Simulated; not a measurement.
## AlN (P6_3mc): Si_Al, q = 0

Wanted: the geometry of Si_Al at charge 0 in AlN (P6_3mc), and the states that it brings. We take a cell of 72 host atoms with 1 Al taken out and 1 Si put in.

Program: an electronic-structure code. Level of theory: plane-wave PAW DFT, r2SCAN and HSE06; relaxation and single points of a defect supercell. Results are calculated unless marked as measured.

**1. The starting structure**

The cell holds 72 atoms: 35 Al, 36 N and 1 Si. Cell: a = 9.320 Å, b = 9.320 Å, c = 9.956 Å, α = 90.0°, β = 90.0°, γ = 120.0°. It derives from AlN (space group P6_3mc). Nearest the centre at fractional (0.444, 0.556, 0.500): Si34 at 0.00 Å, N11 at 1.89 Å, N43 at 1.89 Å, N35 at 1.89 Å, N40 at 1.90 Å, Al9 at 3.07 Å, Al13 at 3.07 Å, Al41 at 3.07 Å.

Structure file:

```xyz
72
Lattice="9.3196 0.0000 0.0000 -4.6598 8.0710 0.0000 0.0000 0.0000 9.9565" Properties=species:S:1:pos:R:3 pbc="T T T"
Al    1.5533    0.8968    2.4852
Al    0.0000    1.7936    4.9743
N     1.5533    0.8968    4.3848
N     0.0000    1.7936    1.8957
Al    1.5533    0.8968    7.4634
Al    0.0000    1.7936    9.9525
N     1.5533    0.8968    9.3631
N     0.0000    1.7936    6.8739
Al    0.0000    3.5871    2.4852
Al   -1.5533    4.4839    4.9743
N     0.0000    3.5871    4.3848
N    -1.5533    4.4839    1.8957
Al    0.0000    3.5871    7.4634
Al   -1.5533    4.4839    9.9525
N     0.0000    3.5871    9.3631
N    -1.5533    4.4839    6.8739
Al   -1.5533    6.2774    2.4852
Al   -3.1065    7.1742    4.9743
N    -1.5533    6.2774    4.3848
N    -3.1065    7.1742    1.8957
Al   -1.5533    6.2774    7.4634
Al   -3.1065    7.1742    9.9525
N    -1.5533    6.2774    9.3631
N    -3.1065    7.1742    6.8739
Al    4.6598    0.8968    2.4852
Al    3.1065    1.7936    4.9743
N     4.6598    0.8968    4.3848
N     3.1065    1.7936    1.8957
Al    4.6598    0.8968    7.4634
Al    3.1065    1.7936    9.9525
N     4.6598    0.8968    9.3631
N     3.1065    1.7936    6.8739
Al    3.1065    3.5871    2.4852
Si    1.5533    4.4839    4.9743
N     3.1065    3.5871    4.3848
N     1.5533    4.4839    1.8957
Al    3.1065    3.5871    7.4634
Al    1.5533    4.4839    9.9525
N     3.1065    3.5871    9.3631
N     1.5533    4.4839    6.8739
Al    1.5533    6.2774    2.4852
Al    0.0000    7.1742    4.9743
N     1.5533    6.2774    4.3848
N     0.0000    7.1742    1.8957
Al    1.5533    6.2774    7.4634
Al    0.0000    7.1742    9.9525
N     1.5533    6.2774    9.3631
N     0.0000    7.1742    6.8739
Al    7.7663    0.8968    2.4852
Al    6.2130    1.7936    4.9743
N     7.7663    0.8968    4.3848
N     6.2130    1.7936    1.8957
Al    7.7663    0.8968    7.4634
Al    6.2130    1.7936    9.9525
N     7.7663    0.8968    9.3631
N     6.2130    1.7936    6.8739
Al    6.2130    3.5871    2.4852
Al    4.6598    4.4839    4.9743
N     6.2130    3.5871    4.3848
N     4.6598    4.4839    1.8957
Al    6.2130    3.5871    7.4634
Al    4.6598    4.4839    9.9525
N     6.2130    3.5871    9.3631
N     4.6598    4.4839    6.8739
Al    4.6598    6.2774    2.4852
Al    3.1065    7.1742    4.9743
N     4.6598    6.2774    4.3848
N     3.1065    7.1742    1.8957
Al    4.6598    6.2774    7.4634
Al    3.1065    7.1742    9.9525
N     4.6598    6.2774    9.3631
N     3.1065    7.1742    6.8739
```

Screening for the image-charge correction: ε∞ = (4.49, 4.49, 4.72), ε0 = (8.15, 8.15, 9.65), computed on the host (DFPT, PBEsol, on the r2SCAN cell), and a cell off the functional's own equilibrium shifts the ionic part.

The cell's shortest repeat is 9.3 Å.

The run is spin-polarised, with the moment locked to 1 μB.

**2. Geometry, r2SCAN**

Each atom starts 0.05 Å or so off its site in a random direction: a symmetric start keeps its symmetry, and would miss off-centre moves and Jahn–Teller distortions. Forces are taken at one point at (¼, ¼, ¼). The electron count is odd, so at least one spin is unpaired; this run locks the moment at 1 μB.

The input, q0_M1.relax/input.yaml:

```yaml
crystal:
  lattice:
    - [3.10652185, 3.0e-08, 0.0]
    - [-1.55326095, 2.69032682, 0.0]
    - [0.0, 0.0, 4.97823886]
  atoms:
    - { symbol: Al, position: [0.666667, 0.333333, 0.499203] }
    - { symbol: Al, position: [0.333333, 0.666667, 0.999203] }
    - { symbol: "N", position: [0.666667, 0.333333, 0.880797] }
    - { symbol: "N", position: [0.333333, 0.666667, 0.380797] }
  supercell: [3, 3, 2]
  defects: [{ substitution: { at: 33, symbol: Si } }]
basis:
  ecutwfc: 500
  xc_grid: 2
hamiltonian:
  xc: r2scan
  pseudopotentials: { kind: paw, paw: { folder: soft_1 } }
kpoints:
  mp_grid: { grid: [1, 1, 1], shift: [0.25, 0.25, 0.25] }
magnetization:
  spin_polarized: true
  initial_magnetization: 1
  spin_locking: { lock_magnetization: hard }
scf:
  occupations: { method: fixed }
  max_iter: 100
output:
  forces: true
  charged_corrections:
    epsilon: [4.49, 4.49, 4.72]
    static_epsilon: [8.15, 8.15, 9.65]
    defect_position: [0.444444, 0.555556, 0.499602]
relax:
  f_tol: 0.02
  max_steps: 60
  random_displacement: { amplitude: 0.05, seed: 8630 }
checkpoint:
  write: "../q0_M1.relax.run"
  compress: false
  write_wavefunctions: true
  write_every: 100000
```

Command:

```
$ dft run input.yaml --threads 8 --pin off --max-ram 18841MiB --backend cpu --events-out ev --progress --plain --runs-dir out
```

Numbers of over 12 decimals in the logs are rounded to 6 here.

The log of the run:

```text
[... repeated set-up lines and file paths are left out, and long positions are rounded to six places ...]
Warning: This run holds its total moment fixed (magnetization.spin_locking.lock_magnetization: hard) and mixes its density by anderson or broyden (scf.mixing.algorithm, typed or taken by auto). [...]
Engine: dft, aarch64-unknown-linux-gnu
Pseudopotentials: kind: paw
Pseudopotential: Al, paw, valence charge 3, recommended cutoff 500 eV (meta_gga), soft_1/Al.paw
Pseudopotential: N, paw, valence charge 5, recommended cutoff 500 eV (meta_gga), soft_1/N.paw
Pseudopotential: Si, paw, valence charge 4, recommended cutoff 500 eV (meta_gga), soft_1/Si.paw
Functional definition: r2SCAN
  parameter k0 = 0.174
  parameter k1 = 0.065
  parameter a1 = 4.9479
  exchange = r2scan_x(k0 = k0, k1 = k1, a1 = a1)
  correlation = r2scan_c
Crystal: 72 atoms, lattice volume = 748.907 Å³
Basis set: ecut = 500 eV, 18913 PW (Γ), exchange–correlation on 144×144×150 points (8 copies of the dense FFT grid, shifted against one another)
Bands: 217, of which v1, the nominal top of the filled ones, is band 145 counted from 1 (144 counted from 0)
Symmetry: 1 space group operations
k-points: 1
Non-local potential: Al, projectors of the file, l = 0: 2, l = 1: 2, l = 2: 1
Non-local potential: N, projectors of the file, l = 0: 2, l = 1: 2, l = 2: 1
Non-local potential: Si, projectors of the file, l = 0: 2, l = 1: 2, l = 2: 1
PAW form: soft (Blöchl's): semilocal exchange-correlation on the pseudo side does not see the compensation charge
PAW frozen core: Al, regenerated for the run's functional (the file was generated under x = pbe(κ = 0.804, μ = 0.219515), c = pbe(β = 0.066725))
PAW frozen core: N, regenerated for the run's functional (the file was generated under x = pbe(κ = 0.804, μ = 0.219515), c = pbe(β = 0.066725))
PAW frozen core: Si, regenerated for the run's functional (the file was generated under x = pbe(κ = 0.804, μ = 0.219515), c = pbe(β = 0.066725))
PAW one-centre angular grid: Al, 302 points (default); XC on 160 Gauss nodes
PAW one-centre angular grid: N, 302 points (default); XC on 160 Gauss nodes
PAW one-centre angular grid: Si, 302 points (default); XC on 160 Gauss nodes
Initial density: superposition of atomic densities (chi_scale 0.1, normalization cell, long waves kept (reshape's long-wave potential 0.02 eV rms))
Starting moments: Σ|m| = 1 μB on 72 of 72 sites
Initial wavefunctions: pseudopotential atomic-orbital guess
Functional: x = r2scan, c = r2scan; τ floored in thin density (d = 2e-4 eV/Å³)
SCF iter   1: F=—  HF=-33556.028753 eV  |F-HF|=—  |Δ(HF+E_count)|=         —  Δρ=6.75e-2 (↑6.75e-2 ↓6.75e-2)  dr2=1.69e2  dr2_τ=4.87e0  dr2_m=3.69e-3  M=1.000 μB ∫|m|=1.001 μB  β_m=1.20  ethr=3.10e-3  ⟨swp⟩=4.0  Hψ=1416  notcnv=0  defer=134
preconditioner: auto → Resta (q_TF=auto, 2.328 Å⁻¹)  ε∞=3.3  [insulator: Δε(μ)=0.616 eV  Ē_g=15.260 eV  n_scr=156 (ndim 8)  ℏωp=23.1 eV  f_vac=0.000  ε∞_Penn≈3.3]
spin=Collinear: Resta preconditioning applied to the charge; magnetization (m = ρ↑ − ρ↓) channel mixes plain (no charge-response kernel on spin).
SCF iter   2: F=—  HF=-33522.117478 eV  |F-HF|=—  |Δ(HF+E_count)|=    3.39e1  Δρ=3.47e-2 (↑3.47e-2 ↓3.47e-2)  dr2=4.48e1  dr2_τ=3.83e-1  dr2_m=5.03e-3  M=1.000 μB ∫|m|=1.062 μB  β_m=1.20  ethr=3.10e-3  ⟨swp⟩=3.0  Hψ=759  notcnv=0  defer=137  κ⁻¹=1.0e0(r=1)
SCF iter   3: F=—  HF=-33517.898550 eV  |F-HF|=—  |Δ(HF+E_count)|=    4.22e0  Δρ=1.79e-2 (↑1.79e-2 ↓1.75e-2)  dr2=5.80e0  dr2_τ=6.08e-2  dr2_m=1.25e-2  M=1.000 μB ∫|m|=1.132 μB  β_m=1.20  ethr=3.10e-3  ⟨swp⟩=2.5  Hψ=750  notcnv=0  defer=140  κ⁻¹=5.9e-2(r=2)
SCF iter   4: F=—  HF=-33518.585410 eV  |F-HF|=—  |Δ(HF+E_count)|=   6.87e-1  Δρ=1.22e-2 (↑1.22e-2 ↓1.20e-2)  dr2=2.42e0  dr2_τ=3.10e-2  dr2_m=4.15e-3  M=1.000 μB ∫|m|=1.145 μB  β_m=1.20  ethr=2.01e-3  ⟨swp⟩=2.5  Hψ=492  notcnv=0  defer=140  κ⁻¹=6.0e-3(r=3)
SCF iter   5: F=—  HF=-33518.488576 eV  |F-HF|=—  |Δ(HF+E_count)|=   9.68e-2  Δρ=2.66e-3 (↑1.95e-3 ↓2.66e-3)  dr2=7.62e-2  dr2_τ=1.51e-1  dr2_m=1.62e-2  M=1.000 μB ∫|m|=1.190 μB  β_m=1.20  ethr=8.36e-4  ⟨swp⟩=2.5  Hψ=675  notcnv=0  defer=141  κ⁻¹=1.1e-3(r=4)
SCF iter   6: F=—  HF=-33518.747746 eV  |F-HF|=—  |Δ(HF+E_count)|=   2.59e-1  Δρ=1.24e-3 (↑1.20e-3 ↓1.24e-3)  dr2=3.63e-2  dr2_τ=4.19e-4  dr2_m=1.90e-3  M=1.000 μB ∫|m|=1.119 μB  β_m=1.20  ethr=2.64e-5  ⟨swp⟩=4.0  Hψ=816  notcnv=0  defer=141  κ⁻¹=8.2e-4(r=5)
SCF iter   7: F=—  HF=-33518.754699 eV  |F-HF|=—  |Δ(HF+E_count)|=   6.95e-3  Δρ=7.67e-4 (↑7.67e-4 ↓7.62e-4)  dr2=1.78e-2  dr2_τ=1.75e-4  dr2_m=1.98e-4  M=1.000 μB ∫|m|=1.114 μB  β_m=1.20  ethr=1.26e-5  ⟨swp⟩=3.0  Hψ=671  notcnv=0  defer=141  κ⁻¹=7.4e-5(r=6)
SCF iter   8: F=—  HF=-33518.755399 eV  |F-HF|=—  |Δ(HF+E_count)|=   6.99e-4  Δρ=3.70e-4 (↑3.70e-4 ↓3.67e-4)  dr2=2.22e-3  dr2_τ=4.42e-5  dr2_m=3.74e-5  M=1.000 μB ∫|m|=1.120 μB  β_m=1.20  ethr=6.16e-6  ⟨swp⟩=3.0  Hψ=597  notcnv=0  defer=141  κ⁻¹=1.2e-5(r=7)
SCF iter   9: F=—  HF=-33518.755322 eV  |F-HF|=—  |Δ(HF+E_count)|=   7.69e-5  Δρ=2.27e-4 (↑2.27e-4 ↓2.20e-4)  dr2=8.59e-4  dr2_τ=1.24e-5  dr2_m=6.46e-6  M=1.000 μB ∫|m|=1.115 μB  β_m=1.20  ethr=7.67e-7  ⟨swp⟩=2.0  Hψ=727  notcnv=0  defer=141  κ⁻¹=4.1e-6(r=8)
SCF iter  10: F=—  HF=-33518.755520 eV  |F-HF|=—  |Δ(HF+E_count)|=   1.98e-4  Δρ=7.69e-5 (↑6.96e-5 ↓7.69e-5)  dr2=1.11e-4  dr2_τ=1.21e-6  dr2_m=4.86e-6  M=1.000 μB ∫|m|=1.115 μB  β_m=1.20  ethr=2.97e-7  ⟨swp⟩=2.0  Hψ=567  notcnv=0  defer=141  κ⁻¹=2.1e-6(r=8)
SCF iter  11: F=—  HF=-33518.755573 eV  |F-HF|=—  |Δ(HF+E_count)|=   5.37e-5  Δρ=3.22e-5 (↑3.22e-5 ↓2.70e-5)  dr2=2.36e-5  dr2_τ=2.43e-7  dr2_m=1.50e-6  M=1.000 μB ∫|m|=1.116 μB  β_m=1.20  ethr=3.86e-8  ⟨swp⟩=2.0  Hψ=515  notcnv=0  defer=141  κ⁻¹=5.6e-6(r=8)
SCF iter  12: F=—  HF=-33518.755579 eV  |F-HF|=—  |Δ(HF+E_count)|=   5.01e-6  Δρ=1.86e-5 (↑1.86e-5 ↓1.53e-5)  dr2=9.47e-6  dr2_τ=9.20e-8  dr2_m=2.26e-7  M=1.000 μB ∫|m|=1.116 μB  β_m=1.20  ethr=3.46e-9  ⟨swp⟩=4.5  Hψ=1131  notcnv=0  κ⁻¹=8.5e-7(r=8)
SCF iter  13: F=—  HF=-33518.755577 eV  |F-HF|=—  |Δ(HF+E_count)|=   1.34e-6  Δρ=9.86e-6 (↑9.86e-6 ↓9.41e-6)  dr2=2.20e-6  dr2_τ=3.11e-8  dr2_m=4.90e-8  M=1.000 μB ∫|m|=1.115 μB  β_m=1.20  ethr=3.28e-9  ⟨swp⟩=3.5  Hψ=1021  notcnv=0  κ⁻¹=1.1e-5(r=8)
SCF iter  14: F=-33518.755577 eV  HF=-33518.755577 eV  |F-HF|=3.59e-8  |Δ(HF+E_count)|=   2.98e-7  Δρ=3.87e-6 (↑3.87e-6 ↓3.85e-6)  dr2=1.93e-7  dr2_τ=6.02e-9  dr2_m=8.88e-9  M=1.000 μB ∫|m|=1.115 μB  ethr=7.61e-10  ⟨swp⟩=3.5  Hψ=889  notcnv=0
SCF 1 converged in 14 iterations: F = -33518.755577 eV  dr2 = 1.93e-7
[...]
relax step   5: F+E_penalty+E_count = -33521.49068680 eV  Δ(F+E_penalty+E_count) = -1.706e-2 eV  max|allowed force component| = 1.501e-1 eV/Å  Δτ_max = 0.0153 Å  (6 SCF iters, dr2 threshold 2.82e-5 eV, accepted)
relax step   6: F+E_penalty+E_count = -33521.48222392 eV  Δ(F+E_penalty+E_count) = +8.463e-3 eV  max|allowed force component| = 2.387e-1 eV/Å  Δτ_max = 0.0197 Å  (7 SCF iters, dr2 threshold 4.00e-6 eV, rejected (line search))
relax step   7: F+E_penalty+E_count = -33521.49396903 eV  Δ(F+E_penalty+E_count) = -3.282e-3 eV  max|allowed force component| = 3.707e-2 eV/Å  Δτ_max = 0.0097 Å  (8 SCF iters, accepted)
SCF iter   1: F=—  HF=-33521.494650 eV  |F-HF|=—  |Δ(HF+E_count)|=         —  Δρ=4.93e-5 (↑4.93e-5 ↓4.83e-5)  dr2=8.38e-5  dr2_τ=6.01e-5  dr2_m=5.70e-7  M=1.000 μB ∫|m|=1.096 μB  β_m=1.20  ethr=3.38e-7  ⟨swp⟩=4.0  Hψ=843  notcnv=0  defer=141
SCF iter   2: F=—  HF=-33521.494130 eV  |F-HF|=—  |Δ(HF+E_count)|=   5.19e-4  Δρ=3.56e-5 (↑3.56e-5 ↓3.54e-5)  dr2=4.33e-5  dr2_τ=1.12e-7  dr2_m=1.48e-8  M=1.000 μB ∫|m|=1.096 μB  β_m=1.20  ethr=2.90e-8  ⟨swp⟩=2.0  Hψ=560  notcnv=0  defer=130  κ⁻¹=1.0e0(r=1)
SCF iter   3: F=—  HF=-33521.494120 eV  |F-HF|=—  |Δ(HF+E_count)|=   9.92e-6  Δρ=1.66e-5 (↑1.65e-5 ↓1.66e-5)  dr2=8.21e-6  dr2_τ=4.37e-8  dr2_m=7.78e-9  M=1.000 μB ∫|m|=1.096 μB  β_m=1.20  ethr=1.50e-8  ⟨swp⟩=2.0  Hψ=476  notcnv=0  defer=130  κ⁻¹=1.9e-1(r=2)
SCF iter   4: F=—  HF=-33521.494119 eV  |F-HF|=—  |Δ(HF+E_count)|=   1.00e-6  Δρ=6.74e-6 (↑6.45e-6 ↓6.74e-6)  dr2=9.53e-7  dr2_τ=7.93e-9  dr2_m=2.32e-9  M=1.000 μB ∫|m|=1.096 μB  β_m=1.20  ethr=2.84e-9  ⟨swp⟩=2.0  Hψ=525  notcnv=0  defer=130  κ⁻¹=4.1e-3(r=3)
SCF iter   5: F=—  HF=-33521.494119 eV  |F-HF|=—  |Δ(HF+E_count)|=   9.63e-8  Δρ=2.81e-6 (↑2.81e-6 ↓2.66e-6)  dr2=1.54e-7  dr2_τ=1.24e-9  dr2_m=1.47e-9  M=1.000 μB ∫|m|=1.096 μB  β_m=1.20  ethr=3.30e-10  ⟨swp⟩=2.0  Hψ=591  notcnv=0  defer=130  κ⁻¹=5.3e-4(r=4)
SCF iter   6: F=—  HF=-33521.494119 eV  |F-HF|=—  |Δ(HF+E_count)|=   3.39e-8  Δρ=1.20e-6 (↑1.15e-6 ↓1.20e-6)  dr2=2.88e-8  dr2_τ=2.70e-10  dr2_m=4.63e-10  M=1.000 μB ∫|m|=1.096 μB  β_m=1.20  ethr=3.46e-11  ⟨swp⟩=3.5  Hψ=1021  notcnv=0  κ⁻¹=2.5e-4(r=5)
SCF iter   7: F=-33521.494119 eV  HF=-33521.494119 eV  |F-HF|=1.99e-9  |Δ(HF+E_count)|=   9.44e-9  Δρ=4.27e-7 (↑3.97e-7 ↓4.27e-7)  dr2=3.43e-9  dr2_τ=4.08e-11  dr2_m=7.99e-11  M=1.000 μB ∫|m|=1.096 μB  ethr=9.97e-12  ⟨swp⟩=3.0  Hψ=907  notcnv=0
SCF 8 converged in 7 iterations: F = -33521.494119 eV  dr2 = 3.43e-9
relax step   8: F+E_penalty+E_count = -33521.49411938 eV  Δ(F+E_penalty+E_count) = -1.503e-4 eV  max|allowed force component| = 6.997e-3 eV/Å  Δτ_max = 0.0022 Å  (7 SCF iters, accepted)
NSCF: frozen V_eff on 1 k-points
the band table was solved once a step of the walk had ended and its energy, with any forces and stress, was formed, with the checks that follow a solve (2392 applications of the Hamiltonian). They found nothing against the state; [...]
iter 1 solved again at ethr=1.19e-12 eV; its pass at ethr=3.10e-3 eV (dr2=3.43e-9 eV) is discarded
SCF iter   1: F=—  HF=-33521.494119 eV  |F-HF|=—  |Δ(HF+E_count)|=         —  Δρ=4.27e-7 (↑3.96e-7 ↓4.27e-7)  dr2=3.43e-9  dr2_τ=4.07e-11  dr2_m=7.97e-11  M=1.000 μB ∫|m|=1.096 μB  β_m=1.20  ethr=1.19e-12  ⟨swp⟩=3.0  Hψ=1498  notcnv=0
SCF iter   2: F=-33521.494119 eV  HF=-33521.494119 eV  |F-HF|=1.20e-9  |Δ(HF+E_count)|=   1.38e-9  Δρ=3.00e-7 (↑2.95e-7 ↓3.00e-7)  dr2=1.81e-9  dr2_τ=1.69e-11  dr2_m=5.84e-12  M=1.000 μB ∫|m|=1.096 μB  ethr=1.19e-12  ⟨swp⟩=2.5  Hψ=687  notcnv=0
SCF 9 converged in 2 iterations: F = -33521.494119 eV  dr2 = 1.81e-9
NSCF: frozen V_eff on 1 k-points
the band table was solved once a step of the walk had ended and its energy, with any forces and stress, was formed, with the checks that follow a solve (1596 applications of the Hamiltonian). They found nothing against the state; [...]
SCF converged after 2 iterations
Stability not checked: this state was not tested for a lower state beside it, because the mixer in use, unlike msr1, does not test its closes by its own steps (another_mixer; see scf.mixing.algorithm and scf.lower_state_search)
Magnetization: 1.0000 μB (145.0000 up, 144.0000 down)
Absolute magnetization: 1.1003 μB (∫|ρ↑−ρ↓|, with the PAW one-centre terms)
Spin contamination: 0.0033 ħ² per cell (⟨S²⟩ above its minimum at these occupations)
Per-site moments (μB) at R_I (Å): [(0.00070883, 0.772078), (0.00931413, 0.776836), (0.030632, 0.767340), [... 69 left out ...]
Free energy (F): -33521.494119 eV
Harris-Foulkes:  -33521.494119 eV  (|F-HF|=1.20e-9)
Internal energy: -33521.494119 eV  (E = F + TS)
E sigma→0 (E₀):  -33521.494119 eV
Fermi energy:    11.192639 (↑ 11.192639, ↓ 6.709777) eV
--- Per-component energies (eV) ---
  E_band       = 415.777594
  E_kinetic    = 5696.324430
  E_local      = -7593.981577  (includes V_loc(G=0)·N_el)
  E_nonlocal   = 1579.611275
  E_hartree    = 2826.609558
  E_xc         = -3484.120143
  E_vxc        = -4264.004960  (∫ρ·V_xc dr)
  E_paw        = -21821.520833  (= ΣΔE_a)
  E_vpaw       = -882.853118  (= ΣTr[D̂ρ^β])
  E_aug_tail   = 0.000457  (compensation charges beyond the density's cutoff)
  E_vtau       = 227.461911  (kinetic-family band-sum trace: ∫τ·v_τ [+ j·A + Jᵃ·Aᵃ] dr)
  E_ewald      = -10721.172737
  E_core_change = -3.244549  (= ΣΔE_core)
  E_smearing   = -0.000000  (= −TS)
  E_closure    = -0.000000  (closes the sum)
  Σ components = -33521.494119   (vs F -33521.494119, Δ=0.00e0)
--- Forces (eV/Å), atoms counted from 1 ---
  atom   1  Al    -0.00068683     0.00291916    -0.00102581
  atom   2  Al    -0.00434791    -0.00000705    -0.00393492
  [... 6 atoms left out ...]
  atom   9  Al     0.00314286    -0.00152797    -0.00216487
  [... 1 atom left out ...]
  atom  11  N      0.00109392     0.00105357     0.00140531
  [... 1 atom left out ...]
  atom  13  Al    -0.00171484     0.00160218     0.00172168
  [... 19 atoms left out ...]
  atom  33  Al    -0.00204522    -0.00068681     0.00111727
  atom  34  Si    -0.00073698    -0.00584124     0.00187019
  atom  35  N     -0.00105914     0.00001035    -0.00139197
  [... 4 atoms left out ...]
  atom  40  N      0.00002520     0.00190735     0.00019624
  atom  41  Al     0.00221058    -0.00480857     0.00449768
  [... 1 atom left out ...]
  atom  43  N      0.00011502     0.00690378    -0.00397623
  [... 1 atom left out ...]
  atom  45  Al    -0.00029983     0.00087440    -0.00205462
  [... 27 atoms left out ...]
  max |Σ_I F_I| component: 1.88e-2 eV/Å
--- Band table (eV) ---
  k-point 0 ↑: bands = ["-9.0351", "-8.5824", "-8.4103", "-8.3318", [... 209 left out ...] "17.7846", "17.8061", "17.8452", "18.0832"]
  k-point 0 ↓: bands = ["-8.9534", "-8.5584", "-8.3964", "-8.3178", [... 209 left out ...] "17.8050", "17.8239", "17.8756", "18.1770"]
--- Relaxed structure (8 steps of the walk, 7 accepted, 0 SCFs on fresh bases) ---
  F+E_penalty+E_count = -33521.49411938 eV   max|allowed force component| = 6.997e-3 eV/Å
  atoms:
    - { symbol: Al, position: [0.222547, 0.110885, 0.247116] }
    - { symbol: Al, position: [0.125057, 0.228985, 0.502474] }
    [... 6 atoms left out ...]
    - { symbol: Al, position: [0.223087, 0.446703, 0.245207] }
    [... 1 atom left out ...]
    - { symbol: N, position: [0.228210, 0.454985, 0.435814] }
    [... 1 atom left out ...]
    - { symbol: Al, position: [0.221727, 0.443899, 0.749180] }
    [... 19 atoms left out ...]
    - { symbol: Al, position: [0.557809, 0.446652, 0.245138] }
    - { symbol: Si, position: [0.432476, 0.530754, 0.505737] }
    - { symbol: N, position: [0.560698, 0.454834, 0.435587] }
    [... 4 atoms left out ...]
    - { symbol: N, position: [0.446900, 0.559088, 0.686199] }
    - { symbol: Al, position: [0.553915, 0.773756, 0.252304] }
    [... 1 atom left out ...]
    - { symbol: N, position: [0.545692, 0.758214, 0.446020] }
    [... 1 atom left out ...]
    - { symbol: Al, position: [0.557909, 0.781535, 0.748808] }
    [... 27 atoms left out ...]
```

Run time: 1.7 min. Hardware: 8 threads of Arm Neoverse V2, shared host; peak memory 2.7 GiB; 13 min of CPU time.

The steps of the relaxation:

| step | energy less that of the first step (eV) | largest force component (eV/Å) |
| --- | --- | --- |
| 1 | 0.0000 | 2.3476 |
| 2 | -1.8810 | 1.3901 |
| 3 | -2.6270 | 0.7548 |
| 4 | -2.7181 | 0.3559 |
| 5 | -2.7351 | 0.1501 |
| 6 | -2.7266 | 0.2387 |
| 7 | -2.7384 | 0.0371 |
| 8 | -2.7385 | 0.0070 |

Relaxation step 6 was tried and not accepted.

The atoms that moved most (Å, from the sites as typed, ahead of the random displacement, the mean shift of all atoms taken out):

| atom | dx | dy | dz | length |
| --- | --- | --- | --- | --- |
| Si34 | 0.000 | -0.203 | 0.066 | 0.214 |
| N43 | -0.004 | -0.161 | 0.060 | 0.172 |
| Al2 | 0.095 | 0.051 | 0.033 | 0.113 |
| Al26 | -0.095 | 0.051 | 0.032 | 0.112 |
| N35 | -0.004 | 0.081 | -0.043 | 0.092 |
| N11 | 0.003 | 0.082 | -0.041 | 0.092 |
| N3 | -0.002 | -0.039 | -0.049 | 0.062 |
| Al41 | 0.000 | -0.036 | 0.031 | 0.048 |

The largest force component ends at 0.0070 eV/Å, within the tolerance of 0.02 eV/Å. The energy fell by 2.74 eV, counted from the randomly displaced start.

Neighbours of Si34 at the end:

| atom | distance (Å) |
| --- | --- |
| N35 | 1.806 |
| N11 | 1.806 |
| N40 | 1.811 |
| N43 | 1.930 |
| Al26 | 2.839 |
| Al2 | 2.839 |
| Al37 | 2.965 |
| Al13 | 2.966 |

[end of part 1 of 2]

[Logs are printed without paths, hosts, clocks, repeated set-up lines and the standing remarks that a program may print on its own settings, such as how far it seeks lower states.]

[Hosts, paths, dates, database ids (printed as entryN), source tags and the programs' standing remarks are cut or masked in the printed files.]

[A defect's name tells the site on which it was built; relaxed atoms can leave that site.]

[For some hosts the program warned that the k-mesh of the response run may be too coarse for force constants and the static dielectric constant; such warnings are not shown here.]
